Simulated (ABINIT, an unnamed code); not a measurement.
# A GW run on AlAs (F-43m) in ABINIT, with inputs changed, part 2 of 2

Aim: change inputs of a GW run on AlAs (F-43m) and see what moves.

ABINIT 10.8.3.22 (patched build); LDA and many-body steps on it, plane waves. Known limits of the many-body steps: not at the basis limit; exchange with frozen shells missing; no spin-orbit coupling; coarse k mesh.

So far. Step 2 (Screening, 4×4×4 mesh, 39 bands, screening to 114.3 eV): Local fields lower ε∞ by 11 %. On a Γ-centred mesh this coarse the value itself is usually too large, while a short band sum pulls it down. Step 3 (Base): The gap on the mesh goes from 1.35 eV to 2.20 eV, a correction of +0.85 eV.

## 4. Exchange cutoff

Level of this step: G0W0 on LDA, plane waves, norm-conserving pseudopotentials (ABINIT).

run.abi reads:

```
acell 3*1.0 Angstrom
rprim 
  -0.000000000000 2.830400000000 2.830400000000
  2.830400000000 0.000000000000 2.830400000000
  2.830400000000 2.830400000000 0.000000000000
ntypat 2
znucl 13 33
natom 2
typat 1 2
xred 
  0.000000000000 0.000000000000 0.000000000000
  0.250000000000 0.250000000000 0.250000000000
pp_dirpath "pseudos"
pseudos "Al.upf, As.upf"
ecut 34
ngkpt 4 4 4
nshiftk 1
shiftk 0 0 0
kptopt 1
chksymbreak 0
istwfk *1
occopt 1
irdwfk 1
optdriver 4
nband 39
gwcalctyp 0
ecutsigx 68
symsigma 1
nkptgw 2
kptgw 
  0.0000000000 0.0000000000 0.0000000000
  0.5000000000 0.5000000000 0.0000000000
bdgw 
  7 13
  8 11
ecuteps 4.2
irdscr 1
ppmodel 1
indata_prefix "in"
outdata_prefix "out"
tmpdata_prefix "tmp"
```

Run with:

```bash
$ abinit run.abi > log
```

What it wrote:

```text
.Version 10.8.3.22 of ABINIT. v10.8.2 released Aug 2026.

 Symmetries : space group F-4 3 m (#216); Bravais cF (face-center cubic)
[... echo of the input left out ...]
== DATASET  1 ==================================================================
-   mpi_nproc: 1, omp_nthreads: -1 (-1 if OMP is not activated)

--- !DatasetInfo
iteration_state: {dtset: 1, }
dimensions: {natom: 2, nkpt: 8, mband: 39, nsppol: 1, nspinor: 1, nspden: 1, mpw: 2914, }
cutoff_energies: {ecut:  34.0, pawecutdg:  -1.0, }
electrons: {nelect:   1.80000000E+01, charge:   0.00000000E+00, occopt:   1.00000000E+00, tsmear:   1.00000000E-02, }

 SIGMA: Calculation of the GW corrections

 Based on a program developped by R.W. Godby, V. Olevano, G. Onida, and L. Reining.
 Incorporated in ABINIT by V. Olevano, G.-M. Rignanese, and M. Torrent.
.Using double precision arithmetic ; gwpc =  8

[... cell and pseudopotentials left out ...]
--------------------------------------------------------------------------------

 ==== K-mesh for the wavefunctions ====
 Number of points in the irreducible wedge :     8
[... list of points left out ...]
 Together with 24 symmetry operations and time-reversal symmetry
 yields    64 points in the full Brillouin Zone.

 ==== Q-mesh for screening function ====
 Number of points in the irreducible wedge :     8
[... list of points left out ...]
 Together with 24 symmetry operations and time-reversal symmetry
 yields    64 points in the full Brillouin Zone.

 vcoul_init : cutoff-mode = AUXILIARY_FUNCTION
 q-points for optical limit:   1
     1)      0.000010    0.000020    0.000030
 setmesh: FFT mesh size selected  =    48x   48x   48
          total number of points  =       110592

 Number of electrons calculated from density =   18.0000; Expected =   18.0000
[...]
number of omega for Sigma on real axis              0
 max omega for Sigma on real axis  [eV]           0.00
 zcut for avoiding poles [eV]                     0.10

 EPSILON^-1 parameters (SCR file):
 dimension of the eps^-1 matrix on file            137
 dimension of the eps^-1 matrix used               137
 number of plane-waves for wavefunctions          2891
 number of bands                                    39
 number of q-points in IBZ                           8
 number of frequencies                               2
 number of real frequencies                          1
 number of imag frequencies                          1

 matrix elements of self-energy operator (all in [eV])

 Perturbative Calculation

--- !SelfEnergy_ee
iteration_state: {dtset: 1, }
kpoint     : [   0.000,    0.000,    0.000, ]
spin       : 1
KS_gap     :    1.835
QP_gap     :    2.882
Delta_QP_KS:    1.047
data: !SigmaeeData |
     Band     E0 <VxcDFT>   SigX SigC(E0)      Z dSigC/dE  Sig(E)    E-E0       E
        7   3.709 -12.770 -15.317   1.955   0.785  -0.274 -13.235  -0.465   3.244
        8   3.709 -12.770 -15.317   1.955   0.785  -0.274 -13.235  -0.465   3.244
        9   3.709 -12.770 -15.317   1.955   0.785  -0.274 -13.235  -0.465   3.244
[...]
--- !SelfEnergy_ee
iteration_state: {dtset: 1, }
kpoint     : [   0.500,    0.500,    0.000, ]
spin       : 1
KS_gap     :    3.523
QP_gap     :    4.498
Delta_QP_KS:    0.974
data: !SigmaeeData |
     Band     E0 <VxcDFT>   SigX SigC(E0)      Z dSigC/dE  Sig(E)    E-E0       E
[...]
10   5.060  -8.534  -4.581  -3.472   0.801  -0.248  -8.148   0.385   5.445
       11   5.922  -9.156  -5.083  -3.452   0.798  -0.252  -8.660   0.496   6.418

== END DATASET(S) ==============================================================
================================================================================

 -outvars: echo values of variables after computation  --------
           etotal      0.0000000000E+00
            nband          39
             nkpt           8
          spgroup         216
 [... the other variables as echoed above ...]

 Calculation completed.
```

This step gave:

- G0W0 gap on the points computed: 2.201 eV
- starting gap on the mesh: 1.351 eV
- k of the valence top: 0, 0, 0
- k of the conduction bottom: 0.5, 0.5, 0
- Z at the valence top: 0.785
- Z at the conduction bottom: 0.801
- least direct G0W0 gap on the computed points: 2.882 eV

## 5. Exchange cutoff of one hartree

run.abi: that of step 4 with these lines changed.

```diff
@@ -26,3 +26,3 @@
 gwcalctyp 0
-ecutsigx 68
+ecutsigx 1
 symsigma 1
```

Run with:

```bash
$ abinit run.abi > log
```

What it wrote:

```text
.Version 10.8.3.22 of ABINIT. v10.8.2 released Aug 2026.

 Symmetries : space group F-4 3 m (#216); Bravais cF (face-center cubic)
[... echo of the input left out ...]
== DATASET  1 ==================================================================
-   mpi_nproc: 1, omp_nthreads: -1 (-1 if OMP is not activated)

--- !DatasetInfo
iteration_state: {dtset: 1, }
dimensions: {natom: 2, nkpt: 8, mband: 39, nsppol: 1, nspinor: 1, nspden: 1, mpw: 2914, }
cutoff_energies: {ecut:  34.0, pawecutdg:  -1.0, }
electrons: {nelect:   1.80000000E+01, charge:   0.00000000E+00, occopt:   1.00000000E+00, tsmear:   1.00000000E-02, }

 SIGMA: Calculation of the GW corrections

 Based on a program developped by R.W. Godby, V. Olevano, G. Onida, and L. Reining.
 Incorporated in ABINIT by V. Olevano, G.-M. Rignanese, and M. Torrent.
.Using double precision arithmetic ; gwpc =  8

[... cell and pseudopotentials left out ...]
--------------------------------------------------------------------------------

 ==== K-mesh for the wavefunctions ====
 Number of points in the irreducible wedge :     8
[... list of points left out ...]
 Together with 24 symmetry operations and time-reversal symmetry
 yields    64 points in the full Brillouin Zone.

 ==== Q-mesh for screening function ====
 Number of points in the irreducible wedge :     8
[... list of points left out ...]
 Together with 24 symmetry operations and time-reversal symmetry
 yields    64 points in the full Brillouin Zone.

 vcoul_init : cutoff-mode = AUXILIARY_FUNCTION
 q-points for optical limit:   1
     1)      0.000010    0.000020    0.000030
 setmesh: FFT mesh size selected  =    24x   24x   24
          total number of points  =        13824

 Number of electrons calculated from density =   18.0000; Expected =   18.0000
[...]
number of omega for Sigma on real axis              0
 max omega for Sigma on real axis  [eV]           0.00
 zcut for avoiding poles [eV]                     0.10

 EPSILON^-1 parameters (SCR file):
 dimension of the eps^-1 matrix on file            137
 dimension of the eps^-1 matrix used                15
 number of plane-waves for wavefunctions          2891
 number of bands                                    39
 number of q-points in IBZ                           8
 number of frequencies                               2
 number of real frequencies                          1
 number of imag frequencies                          1

 matrix elements of self-energy operator (all in [eV])

 Perturbative Calculation

--- !SelfEnergy_ee
iteration_state: {dtset: 1, }
kpoint     : [   0.000,    0.000,    0.000, ]
spin       : 1
KS_gap     :    1.835
QP_gap     :    3.085
Delta_QP_KS:    1.250
data: !SigmaeeData |
     Band     E0 <VxcDFT>   SigX SigC(E0)      Z dSigC/dE  Sig(E)    E-E0       E
        7   3.709 -12.770 -12.359   2.121   0.798  -0.252 -10.748   2.022   5.731
        8   3.709 -12.770 -12.359   2.121   0.798  -0.252 -10.748   2.022   5.731
        9   3.709 -12.770 -12.359   2.121   0.798  -0.252 -10.748   2.022   5.731
[...]
--- !SelfEnergy_ee
iteration_state: {dtset: 1, }
kpoint     : [   0.500,    0.500,    0.000, ]
spin       : 1
KS_gap     :    3.523
QP_gap     :    3.554
Delta_QP_KS:    0.031
data: !SigmaeeData |
     Band     E0 <VxcDFT>   SigX SigC(E0)      Z dSigC/dE  Sig(E)    E-E0       E
[...]
10   5.060  -8.534  -3.700  -3.473   0.805  -0.242  -7.438   1.096   6.155
       11   5.922  -9.156  -4.145  -3.379   0.805  -0.243  -7.843   1.313   7.235

== END DATASET(S) ==============================================================
================================================================================

 -outvars: echo values of variables after computation  --------
           etotal      0.0000000000E+00
            nband          39
             nkpt           8
          spgroup         216
 [... the other variables as echoed above ...]

 Calculation completed.
```

The run ended normally, though the input holds a fault or crude settings.

The fault put into this input: exchange cutoff of one hartree. It printed a gap of 0.42 eV, an artefact of the input.

## 6. The runs together

```
            run   mesh  bands  screening cutoff (eV)  DFT gap (eV)  gap on the mesh (eV)  direct (eV)  ε∞ used
           base  4×4×4     39                  114.3         1.351                 2.205        2.883    15.63
exchange cutoff  4×4×4     39                  114.3         1.351                 2.201        2.882    15.63
```

## 7. What came out

| Item | Value |
| --- | --- |
| base | 2.205 eV |
| exchange cutoff | 2.201 eV |
| known limits | not at the basis limit; exchange with frozen shells missing; no spin-orbit coupling; coarse k mesh |

In words: Exchange cutoff: −0.004 eV against base (keys changed: ecutsigx). Bands and cutoff are finite, so the gap is not at the basis limit. The miss can reach some tenths of an eV and take either sign; the mesh is an error of its own. In the G0W0 runs levels were corrected at 2 k points alone, so a gap called «on the mesh» is the least over those, and an edge elsewhere would be missed. The 4×4×4 mesh is coarse for this cell, which bears on the long-range parts of exchange and screening. The norm-conserving file of at least one element keeps a d shell over frozen s and p shells of the same row. Exchange with those shells is missing from the self-energy, an error of 0.3 to 0.9 eV in cases checked, whose sign depends on which edge lies on those atoms. The many-body steps are scalar-relativistic: spin-orbit coupling is not in them.

[Paths, hosts, dates, memory and timing lines, banners, echoed tables and standing remarks are left out of the program output.]

[Logs are printed without paths, hosts, clocks, repeated set-up lines and the standing remarks that a program may print on its own settings, such as how far it seeks lower states.]

[Runs of the session that timed out or met a known fault of the program may be left out.]

[Hosts, paths, dates, database ids (printed as entryN), source tags and the programs' standing remarks are cut or masked in the printed files.]

[G0W0 gaps are taken among the corrected bands and points alone; a level outside them can change the order at an edge.]

[Where the unnamed code stands beside ABINIT at settings called matched, ABINIT's density can come from a denser mesh and the files from another edition; pairs whose starting gaps differed by over 0.03 eV were left out, so agreement reads better than it is.]
